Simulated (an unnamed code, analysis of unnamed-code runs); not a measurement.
# Interstitial Mn in Si: charge-transition level, PBE

How near does this set-up come to the measured charge-transition level? Subject: interstitial Mn in Si. Set-up: PBE, 64-site cell, measured lattice, 420 eV, k: the single point 1/4 1/4 1/4 then 2x2x2 shifted 0.5 0.5 0.5. The model is a cell of 64 host atoms with 1 Mn put in. The level is the Fermi energy at which two charge states have equal formation energy, after a correction for the images of the charge. The measured lattice removes the functional's error in the volume.

What was measured. (+1/0) level below the conduction-band bottom: 0.42 eV, by DLTS (quoted in “Electronic structure of transition-atom impurities in semiconductors: Substitutional 3d impurities in silicon”, 1983, A. Zunger and U. Lindefelt, quoting earlier work (1981)). The runs below try to reproduce this.

Program: the unnamed code. Level of theory: plane-wave PAW DFT, PBE; relaxation of all atoms of a defect supercell. Results are calculated unless marked as measured.

## 1. The starting structure

The cell holds 65 atoms: 64 Si and 1 Mn. Cell: a = 10.862 Å, b = 10.862 Å, c = 10.862 Å, α = 90.0°, β = 90.0°, γ = 90.0°. It derives from Si (space group Fd-3m). Nearest the centre at fractional (0.625, 0.625, 0.125): Mn65 at 0.00 Å, Si49 at 2.35 Å, Si51 at 2.35 Å, Si50 at 2.35 Å, Si52 at 2.35 Å, Si23 at 2.72 Å, Si38 at 2.72 Å, Si61 at 2.72 Å. The cell carries charge +1.

The host's primitive cell comes from a first run (plane-wave PAW DFT, PBE; relaxation of the host's atoms at the measured cell): vectors of 3.840, 3.840 and 3.840 Å. That is 20.02 Å³ an atom. The supercell is built on it.

## 2. Relaxation, charge +1

Every later number rests on the structure around the defect, so the atoms are relaxed at the host's lattice first.

relax0/input.yaml

```yaml
relax:
  f_tol: 0.02
  max_steps: 80
  random_displacement: { amplitude: 0.02, seed: 712 }
crystal:
  lattice:
    - [10.86192, 0.0, 0.0]
    - [0.0, 10.86192, 0.0]
    - [0.0, 0.0, 10.86192]
  atoms:
    - { symbol: Si, position: [0.0, 0.0, 0.25] }
    - { symbol: Si, position: [0.0, 0.25, 0.0] }
    - { symbol: Si, position: [0.25, 0.0, 0.0] }
    - { symbol: Si, position: [0.25, 0.25, 0.25] }
    - { symbol: Si, position: [0.125, 0.125, 0.375] }
    - { symbol: Si, position: [0.125, 0.375, 0.125] }
    - { symbol: Si, position: [0.375, 0.125, 0.125] }
    - { symbol: Si, position: [0.375, 0.375, 0.375] }
    - { symbol: Si, position: [0.0, 0.0, 0.75] }
    - { symbol: Si, position: [0.0, 0.25, 0.5] }
    - { symbol: Si, position: [0.25, 0.0, 0.5] }
    - { symbol: Si, position: [0.25, 0.25, 0.75] }
    - { symbol: Si, position: [0.125, 0.125, 0.875] }
    - { symbol: Si, position: [0.125, 0.375, 0.625] }
    - { symbol: Si, position: [0.375, 0.125, 0.625] }
    - { symbol: Si, position: [0.375, 0.375, 0.875] }
    - { symbol: Si, position: [0.0, 0.5, 0.25] }
    - { symbol: Si, position: [0.0, 0.75, 0.0] }
    - { symbol: Si, position: [0.25, 0.5, 0.0] }
    - { symbol: Si, position: [0.25, 0.75, 0.25] }
    - { symbol: Si, position: [0.125, 0.625, 0.375] }
    - { symbol: Si, position: [0.125, 0.875, 0.125] }
    - { symbol: Si, position: [0.375, 0.625, 0.125] }
    - { symbol: Si, position: [0.375, 0.875, 0.375] }
    - { symbol: Si, position: [0.0, 0.5, 0.75] }
    - { symbol: Si, position: [0.0, 0.75, 0.5] }
    - { symbol: Si, position: [0.25, 0.5, 0.5] }
    - { symbol: Si, position: [0.25, 0.75, 0.75] }
    - { symbol: Si, position: [0.125, 0.625, 0.875] }
    - { symbol: Si, position: [0.125, 0.875, 0.625] }
    - { symbol: Si, position: [0.375, 0.625, 0.625] }
    - { symbol: Si, position: [0.375, 0.875, 0.875] }
    - { symbol: Si, position: [0.5, 0.0, 0.25] }
    - { symbol: Si, position: [0.5, 0.25, 0.0] }
    - { symbol: Si, position: [0.75, 0.0, 0.0] }
    - { symbol: Si, position: [0.75, 0.25, 0.25] }
    - { symbol: Si, position: [0.625, 0.125, 0.375] }
    - { symbol: Si, position: [0.625, 0.375, 0.125] }
    - { symbol: Si, position: [0.875, 0.125, 0.125] }
    - { symbol: Si, position: [0.875, 0.375, 0.375] }
    - { symbol: Si, position: [0.5, 0.0, 0.75] }
    - { symbol: Si, position: [0.5, 0.25, 0.5] }
    - { symbol: Si, position: [0.75, 0.0, 0.5] }
    - { symbol: Si, position: [0.75, 0.25, 0.75] }
    - { symbol: Si, position: [0.625, 0.125, 0.875] }
    - { symbol: Si, position: [0.625, 0.375, 0.625] }
    - { symbol: Si, position: [0.875, 0.125, 0.625] }
    - { symbol: Si, position: [0.875, 0.375, 0.875] }
    - { symbol: Si, position: [0.5, 0.5, 0.25] }
    - { symbol: Si, position: [0.5, 0.75, 0.0] }
    - { symbol: Si, position: [0.75, 0.5, 0.0] }
    - { symbol: Si, position: [0.75, 0.75, 0.25] }
    - { symbol: Si, position: [0.625, 0.625, 0.375] }
    - { symbol: Si, position: [0.625, 0.875, 0.125] }
    - { symbol: Si, position: [0.875, 0.625, 0.125] }
    - { symbol: Si, position: [0.875, 0.875, 0.375] }
    - { symbol: Si, position: [0.5, 0.5, 0.75] }
    - { symbol: Si, position: [0.5, 0.75, 0.5] }
    - { symbol: Si, position: [0.75, 0.5, 0.5] }
    - { symbol: Si, position: [0.75, 0.75, 0.75] }
    - { symbol: Si, position: [0.625, 0.625, 0.875] }
    - { symbol: Si, position: [0.625, 0.875, 0.625] }
    - { symbol: Si, position: [0.875, 0.625, 0.625] }
    - { symbol: Si, position: [0.875, 0.875, 0.875] }
    - { symbol: Mn, position: [0.625, 0.625, 0.125], spin: 4.0 }
  host:
    repeats: [2, 2, 2]
    atoms:
      - { symbol: Si, position: [0.0, 0.0, 0.5] }
      - { symbol: Si, position: [0.0, 0.5, 0.0] }
      # ... 6 more atoms of the perfect host
total_charge: 1
basis:
  ecutwfc: 420
  xc_grid: 2
hamiltonian:
  xc: pbe
kpoints:
  mp_grid: { grid: [1, 1, 1], shift: [0.25, 0.25, 0.25] }
magnetization:
  spin_polarized: true
  initial_magnetization: 4
  spin_locking: { lock_magnetization: hard }
scf:
  occupations: { method: fermi_dirac, width: 0.01 }
  max_iter: 120
output:
  forces: true
  charged_corrections:
    epsilon: 12.9
    static_epsilon: 12.9
    defect_position: [0.625, 0.625, 0.125]
checkpoint:
  write: "../relax0.run"
  compress: false
  write_wavefunctions: true
  write_every: 100000
```

The run is started by

```sh
> dft run input.yaml --threads 2 --pin off --max-ram 4710MiB --backend cpu --events-out ev --progress --plain --runs-dir out
```

Numbers of over 12 decimals in the logs are rounded to 6 here.

The program printed:

```text
[... repeated set-up lines and file paths are left out, and long positions are rounded to six places ...]
Engine: dft, aarch64-unknown-linux-gnu
Pseudopotentials: kind: paw
Pseudopotential: Si, paw, valence charge 4, recommended cutoff 420 eV (normal), Si.paw
Pseudopotential: Mn, paw, valence charge 15, recommended cutoff 420 eV (normal), Mn.paw
Functional definition: PBE
  parameter kappa = 0.804
  parameter beta = 0.066725
  exchange = pbe_x(kappa = kappa, mu = beta*pi^2/3)
  correlation = pbe_c(beta = beta)
Crystal: 65 atoms, lattice volume = 1281.504 Å³
Basis set: ecut = 420 eV, 25173 PW (Γ), exchange–correlation on 150×150×150 points (8 copies of the dense FFT grid, shifted against one another)
Bands: 202, of which v1, the nominal top of the filled ones, is band 135 counted from 1 (134 counted from 0)
Symmetry: 1 space group operations
k-points: 1
Non-local potential: Si, projectors of the file, l = 0: 2, l = 1: 2, l = 2: 2
Non-local potential: Mn, projectors of the file, l = 0: 3, l = 1: 2, l = 2: 3, l = 3: 1
PAW form: soft (Blöchl's): semilocal exchange-correlation on the pseudo side does not see the compensation charge
PAW one-centre angular grid: Si, 110 points (default); XC on 64 Gauss nodes
PAW one-centre angular grid: Mn, 590 points (default); XC on 64 Gauss nodes
Initial density: superposition of atomic densities (chi_scale 0.1, normalization cell)
Starting moments: Σ|m| = 4 μB on 1 of 65 sites
Initial wavefunctions: pseudopotential atomic-orbital guess
Functional: x = pbe(κ = 0.804, μ = 0.219515), c = pbe(β = 0.066725)
SCF iter   1: F=—  HF=-44598.903586 eV  |F-HF|=—  |Δ(HF+E_count)|=         —  Δρ=2.37e-2 (↑2.31e-2 ↓2.37e-2)  dr2=2.71e1  dr2_m=1.16e-1  M=4.000 μB ∫|m|=4.521 μB  β_m=0.30  ethr=3.10e-3  ⟨swp⟩=6.0  Hψ=1839  notcnv=0  defer=75
preconditioner: auto → Resta (q_TF=auto, 2.105 Å⁻¹)  ε∞=5.4  [insulator: Δε(μ)=0.105 eV  Ē_g=7.964 eV  σ=0.010 eV  W_gap=0.99  n_scr=202 (ndim 8)  ℏωp=16.8 eV  f_vac=0.000  D(μ)=1.30/eV (n_scr^D=0)  ε∞_Penn≈5.4]
spin=Collinear: Resta preconditioning applied to the charge; magnetization (m = ρ↑ − ρ↓) channel mixes plain (no charge-response kernel on spin).
SCF iter   2: F=—  HF=-44597.296228 eV  |F-HF|=—  |Δ(HF+E_count)|=    1.61e0  Δρ=1.78e-2 (↑1.74e-2 ↓1.78e-2)  dr2=1.51e1  dr2_m=1.34e-1  M=4.000 μB ∫|m|=4.536 μB  β_m=0.65  ethr=3.10e-3  ⟨swp⟩=2.5  Hψ=483  notcnv=0  defer=118
SCF iter   3: F=—  HF=-44595.303484 eV  |F-HF|=—  |Δ(HF+E_count)|=    1.99e0  Δρ=7.54e-3 (↑6.04e-3 ↓7.54e-3)  dr2=2.68e0  dr2_m=1.49e-2  M=4.000 μB ∫|m|=4.539 μB  β_m=0.54  ethr=3.10e-3  ⟨swp⟩=3.0  Hψ=687  notcnv=0  defer=120
SCF iter   4: F=—  HF=-44595.115347 eV  |F-HF|=—  |Δ(HF+E_count)|=   1.88e-1  Δρ=3.78e-3 (↑3.78e-3 ↓1.86e-3)  dr2=1.17e-1  dr2_m=6.45e-2  M=4.000 μB ∫|m|=4.570 μB  β_m=0.77  ethr=9.93e-4  ⟨swp⟩=3.5  Hψ=739  notcnv=0  defer=120
SCF iter   5: F=—  HF=-44595.216162 eV  |F-HF|=—  |Δ(HF+E_count)|=         —  Δρ=1.67e-3 (↑1.67e-3 ↓9.02e-4)  dr2=2.12e-2  dr2_m=1.77e-2  M=4.000 μB ∫|m|=4.518 μB  β_m=0.77  ethr=4.35e-5  ⟨swp⟩=3.0  Hψ=729  notcnv=0  defer=119
SCF iter   6: F=—  HF=-44595.223216 eV  |F-HF|=—  |Δ(HF+E_count)|=   7.05e-3  Δρ=5.22e-4 (↑5.22e-4 ↓1.20e-4)  dr2=4.57e-3  dr2_m=7.93e-4  M=4.000 μB ∫|m|=4.506 μB  β_m=0.85  ethr=7.84e-6  ⟨swp⟩=2.5  Hψ=631  notcnv=0  defer=119
SCF iter   7: F=—  HF=-44595.223544 eV  |F-HF|=—  |Δ(HF+E_count)|=   3.28e-4  Δρ=6.81e-5 (↑2.83e-5 ↓6.81e-5)  dr2=8.15e-5  dr2_m=1.47e-5  M=4.000 μB ∫|m|=4.497 μB  β_m=0.93  ethr=1.69e-6  ⟨swp⟩=2.0  Hψ=688  notcnv=0  defer=119
SCF iter   8: F=—  HF=-44595.223623 eV  |F-HF|=—  |Δ(HF+E_count)|=   7.84e-5  Δρ=3.23e-5 (↑2.20e-5 ↓3.23e-5)  dr2=4.33e-5  dr2_m=7.51e-7  M=4.000 μB ∫|m|=4.494 μB  β_m=0.89  ethr=3.02e-8  ⟨swp⟩=2.0  Hψ=670  notcnv=0  defer=119
SCF iter   9: F=—  HF=-44595.223620 eV  |F-HF|=—  |Δ(HF+E_count)|=   2.43e-6  Δρ=3.07e-6 (↑3.07e-6 ↓2.94e-6)  dr2=5.50e-7  dr2_m=5.77e-8  M=4.000 μB ∫|m|=4.493 μB  β_m=0.91  ethr=1.60e-8  ⟨swp⟩=2.0  Hψ=674  notcnv=0  defer=119
SCF iter  10: F=-44595.223617 eV  HF=-44595.223621 eV  |F-HF|=3.50e-6  |Δ(HF+E_count)|=   5.12e-7  Δρ=7.44e-6 (↑7.32e-6 ↓7.44e-6)  dr2=3.77e-6  dr2_m=1.01e-8  M=4.000 μB ∫|m|=4.493 μB  ethr=2.04e-10  ⟨swp⟩=1.0  Hψ=1086  notcnv=0
SCF 1 converged in 10 iterations: F = -44595.223617 eV  dr2 = 3.77e-6
  greatest PAW one-centre occupation: 1.002 electrons in one spin orbital (limit 2), on the Mn atom at site 64 (counted from 0), in its partial waves of l = 1
relax step   1: F+E_penalty+E_count = -44595.22361725 eV  Δ(F+E_penalty+E_count) = +0.000e0 eV  max|allowed force component| = 9.061e-1 eV/Å  Δτ_max = 0.0000 Å  (10 SCF iters, dr2 threshold 1.00e-5 eV, accepted)
[... the SCF cycles and remarks between the steps are left out from here to the last step ...]
relax step   2: F+E_penalty+E_count = -44595.58098129 eV  Δ(F+E_penalty+E_count) = -3.574e-1 eV  max|allowed force component| = 3.456e-1 eV/Å  Δτ_max = 0.0669 Å  (8 SCF iters, dr2 threshold 5.13e-5 eV, accepted)
relax step   3: F+E_penalty+E_count = -44595.55103946 eV  Δ(F+E_penalty+E_count) = +2.994e-2 eV  max|allowed force component| = 4.085e-1 eV/Å  Δτ_max = 0.1024 Å  (8 SCF iters, dr2 threshold 7.47e-6 eV, rejected (line search))
relax step   4: F+E_penalty+E_count = -44595.61910664 eV  Δ(F+E_penalty+E_count) = -3.813e-2 eV  max|allowed force component| = 3.684e-2 eV/Å  Δτ_max = 0.0428 Å  (9 SCF iters, accepted)
relax step   5: F+E_penalty+E_count = -44595.61952544 eV  Δ(F+E_penalty+E_count) = -4.188e-4 eV  max|allowed force component| = 2.278e-2 eV/Å  Δτ_max = 0.0042 Å  (7 SCF iters, accepted)
SCF iter   1: F=—  HF=-44595.620576 eV  |F-HF|=—  |Δ(HF+E_count)|=         —  Δρ=1.31e-4 (↑8.32e-5 ↓1.31e-4)  dr2=1.24e-4  dr2_m=1.12e-4  M=4.000 μB ∫|m|=4.555 μB  β_m=0.65  ethr=2.62e-7  ⟨swp⟩=6.0  Hψ=1127  notcnv=0  defer=120
SCF iter   2: F=—  HF=-44595.619625 eV  |F-HF|=—  |Δ(HF+E_count)|=   9.51e-4  Δρ=4.52e-5 (↑3.40e-5 ↓4.52e-5)  dr2=1.09e-5  dr2_m=1.51e-5  M=4.000 μB ∫|m|=4.555 μB  β_m=0.63  ethr=4.61e-8  ⟨swp⟩=2.0  Hψ=736  notcnv=0  defer=120
SCF iter   3: F=—  HF=-44595.619638 eV  |F-HF|=—  |Δ(HF+E_count)|=   1.30e-5  Δρ=1.00e-5 (↑1.00e-5 ↓6.60e-6)  dr2=7.96e-7  dr2_m=5.41e-7  M=4.000 μB ∫|m|=4.555 μB  β_m=0.70  ethr=4.04e-9  ⟨swp⟩=2.0  Hψ=674  notcnv=0  defer=120
SCF iter   4: F=—  HF=-44595.619638 eV  |F-HF|=—  |Δ(HF+E_count)|=   1.80e-7  Δρ=4.90e-6 (↑4.90e-6 ↓3.12e-6)  dr2=5.35e-7  dr2_m=4.14e-8  M=4.000 μB ∫|m|=4.555 μB  β_m=0.62  ethr=2.95e-10  ⟨swp⟩=2.5  Hψ=675  notcnv=0  defer=120
SCF iter   5: F=—  HF=-44595.619638 eV  |F-HF|=—  |Δ(HF+E_count)|=   4.85e-9  Δρ=1.70e-6 (↑1.70e-6 ↓1.64e-6)  dr2=2.56e-8  dr2_m=2.41e-8  M=4.000 μB ∫|m|=4.555 μB  β_m=0.81  ethr=1.98e-10  ⟨swp⟩=3.0  Hψ=676  notcnv=0  defer=120
SCF iter   6: F=-44595.619638 eV  HF=-44595.619638 eV  |F-HF|=1.67e-9  |Δ(HF+E_count)|=   1.70e-8  Δρ=7.42e-7 (↑3.87e-7 ↓7.42e-7)  dr2=6.23e-9  dr2_m=2.80e-9  M=4.000 μB ∫|m|=4.555 μB  ethr=9.48e-12  ⟨swp⟩=2.0  Hψ=1356  notcnv=0
SCF 6 converged in 6 iterations: F = -44595.619638 eV  dr2 = 6.23e-9
relax step   6: F+E_penalty+E_count = -44595.61963805 eV  Δ(F+E_penalty+E_count) = -1.126e-4 eV  max|allowed force component| = 7.663e-3 eV/Å  Δτ_max = 0.0040 Å  (6 SCF iters, accepted)
NSCF: frozen V_eff on 1 k-points
the band table was solved once a step of the walk had ended and its energy, with any forces and stress, was formed, with the checks that follow a solve (2012 applications of the Hamiltonian). They found nothing against the state; [...]
SCF converged after 6 iterations
Stability checked in part: among states of this total moment the steps that led to this state did not find it unstable. No probe was made; neither looks for a lower state of another moment (fixed_total_moment; see scf.lower_state_search)
Magnetization: 4.0000 μB (137.0000 up, 133.0000 down)
Absolute magnetization: 4.5600 μB (∫|ρ↑−ρ↓|, with the PAW one-centre terms)
Spin contamination: 0.1525 ħ² per cell (⟨S²⟩ above its minimum at these occupations)
Per-site moments (μB) at R_I (Å): [(0.0030105, 0.968564), (0.00716374, 0.968245), (0.00716033, 0.968257), [... 62 left out ...]
Free energy (F): -44595.619638 eV
Harris-Foulkes:  -44595.619638 eV  (|F-HF|=1.67e-9)
Internal energy: -44595.619638 eV  (E = F + TS)
E sigma→0 (E₀):  -44595.619638 eV
Entropy (-TS):   -0.000000 eV (-0.000 meV/atom)
Fermi energy:    6.675704 (↑ 6.726253, ↓ 6.675704) eV
--- Per-component energies (eV) ---
  E_band       = -23.548815
  E_kinetic    = 2888.506996
  E_local      = -5835.985561  (includes V_loc(G=0)·N_el)
  E_nonlocal   = 1907.522301
  E_hartree    = 2306.237973
  E_xc         = -3640.225283
  E_vxc        = -3130.188408  (∫ρ·V_xc dr)
  E_paw        = -34123.757212  (= ΣΔE_a)
  E_vpaw       = -465.882610  (= ΣTr[D̂ρ^β])
  E_aug_tail   = 0.000375  (compensation charges beyond the density's cutoff)
  E_ewald      = -8097.919227
  E_smearing   = -0.000000  (= −TS)
  E_closure    = -0.000000  (closes the sum)
  E_deformation_potential = 12.831509  (in the stress; not in F)
  Σ components = -44595.619638   (vs F -44595.619638, Δ=0.00e0)
--- Forces (eV/Å), atoms counted from 1 ---
  atom   1  Si    -0.00043155    -0.00028420    -0.00001160
  atom   2  Si    -0.00073878     0.00065260    -0.00047626
  [... 20 atoms left out ...]
  atom  23  Si     0.00292866     0.00079132     0.00054645
  [... 25 atoms left out ...]
  atom  49  Si     0.00100730    -0.00261789    -0.00289369
  atom  50  Si    -0.00138614    -0.00152550    -0.00194657
  atom  51  Si    -0.00352814    -0.00210461     0.00043877
  atom  52  Si    -0.00134932    -0.00297180    -0.00082231
  atom  53  Si    -0.00103956    -0.00033317     0.00003507
  atom  54  Si    -0.00117104     0.00092831    -0.00086254
  atom  55  Si    -0.00124591    -0.00093729    -0.00098656
  [... 5 atoms left out ...]
  atom  61  Si     0.00170114     0.00025325     0.00213900
  [... 3 atoms left out ...]
  atom  65  Mn     0.00302992     0.00766279     0.00472060
  max |Σ_I F_I| component: 1.14e-5 eV/Å
--- Charged-cell corrections in eV (Makov–Payne, q = +1.000 e, ε = 12.900) ---
  F (periodic)     = -44595.619638  (uncorrected; the corrections below are reported, never added to it)
  E_corr1          = +0.145791  (monopole, q²α_M/2εL)
  F Makov-Payne    = -44595.473847  (F + E_corr1; no measured alignment; for a localised charge, not one spread in a band: unchecked)
  no potential alignment in this run, which stands beside a crystal: run the host's input off dft write-host-input, and read the two finished runs by dft place-levels (neither reads a slab, a wire or a sheet, whose cell leaves a vacuum)
--- Band table (eV) ---
  k-point 0 ↑: bands = ["-73.8280", "-42.7935", "-42.7927", "-42.2887", [... 194 left out ...] "10.5139", "10.5244", "10.6899", "10.6920"]
  k-point 0 ↓: bands = ["-70.6534", "-39.5618", "-39.5615", "-39.4252", [... 194 left out ...] "10.5765", "10.5766", "10.7098", "10.7186"]
--- Relaxed structure (6 steps of the walk, 5 accepted, 0 SCFs on fresh bases) ---
  F+E_penalty+E_count = -44595.61963805 eV   max|allowed force component| = 7.663e-3 eV/Å
  atoms:
    - { symbol: Si, position: [0.000266, 0.000146, 0.249484] }
    - { symbol: Si, position: [0.000810, 0.249363, 0.000771] }
    [... 20 atoms left out ...]
    - { symbol: Si, position: [0.376393, 0.624580, 0.124741] }
    [... 25 atoms left out ...]
    - { symbol: Si, position: [0.496319, 0.496270, 0.257640] }
    - { symbol: Si, position: [0.496380, 0.757428, -0.003583] }
    - { symbol: Si, position: [0.757666, 0.496262, -0.003659] }
    - { symbol: Si, position: [0.751547, 0.751384, 0.251494] }
    - { symbol: Si, position: [0.624699, 0.624553, 0.378721] }
    - { symbol: Si, position: [0.624703, 0.878575, 0.124686] }
    - { symbol: Si, position: [0.878791, 0.624555, 0.124678] }
    [... 5 atoms left out ...]
    - { symbol: Si, position: [0.624728, 0.624589, 0.876433] }
    [... 3 atoms left out ...]
    - { symbol: Mn, position: [0.624169, 0.623884, 0.124128] }
```

It took 6.4 min on 2 threads of Arm Neoverse V1, shared host; peak memory 2.8 GiB; 13 min of CPU time.

Step by step:

| step | energy less that of the first step (eV) | largest force component (eV/Å) |
| --- | --- | --- |
| 1 | 0.0000 | 0.9061 |
| 2 | -0.3574 | 0.3456 |
| 3 | -0.3274 | 0.4085 |
| 4 | -0.3955 | 0.0368 |
| 5 | -0.3959 | 0.0228 |
| 6 | -0.3960 | 0.0077 |

Relaxation step 3 was tried and not accepted.

The atoms that moved most (Å, from the sites as typed, ahead of the random displacement, the mean shift of all atoms taken out):

| atom | dx | dy | dz | length |
| --- | --- | --- | --- | --- |
| Si51 | 0.082 | -0.040 | -0.041 | 0.100 |
| Si49 | -0.042 | -0.040 | 0.082 | 0.100 |
| Si50 | -0.041 | 0.081 | -0.040 | 0.099 |
| Si8 | -0.052 | -0.052 | 0.030 | 0.079 |
| Si48 | 0.030 | -0.052 | -0.051 | 0.079 |
| Si32 | -0.051 | 0.030 | -0.051 | 0.079 |
| Si55 | 0.040 | -0.005 | -0.005 | 0.040 |
| Si53 | -0.005 | -0.005 | 0.039 | 0.040 |

Neighbours of Mn65 at the end:

| atom | distance (Å) |
| --- | --- |
| Si52 | 2.397 |
| Si51 | 2.439 |
| Si49 | 2.440 |
| Si50 | 2.440 |
| Si38 | 2.689 |
| Si61 | 2.690 |
| Si23 | 2.691 |
| Si53 | 2.765 |
| Si55 | 2.766 |
| Si54 | 2.766 |

Numbers from this step:

| Item | Value |
| --- | --- |
| free energy | -44595.6196 eV |
| total moment | 4.000 μB |
| integral of the absolute spin density | 4.560 μB |
| spin contamination | 0.1525 |

The series, run alike:

| run | outcome | energy less the first (eV) | moment (μB) | time |
| --- | --- | --- | --- | --- |
| relaxation, charge +1 | converged | 0.0000 | 4.00 | 6.4 min |
| relaxation, charge 0 | converged | 6.7891 | 3.00 | 9.6 min |

The relaxation ends 6.1 meV an atom lower than the displaced start, with a largest force component of 0.0077 eV/Å.

(Continued in part 2 of 2.)

[Logs are printed without paths, hosts, clocks, repeated set-up lines and the standing remarks that a program may print on its own settings, such as how far it seeks lower states.]

[Hosts, paths, dates, database ids (printed as entryN), source tags and the programs' standing remarks are cut or masked in the printed files.]

[For some hosts the program warned that the k-mesh of the response run may be too coarse for force constants and the static dielectric constant; such warnings are not shown here.]
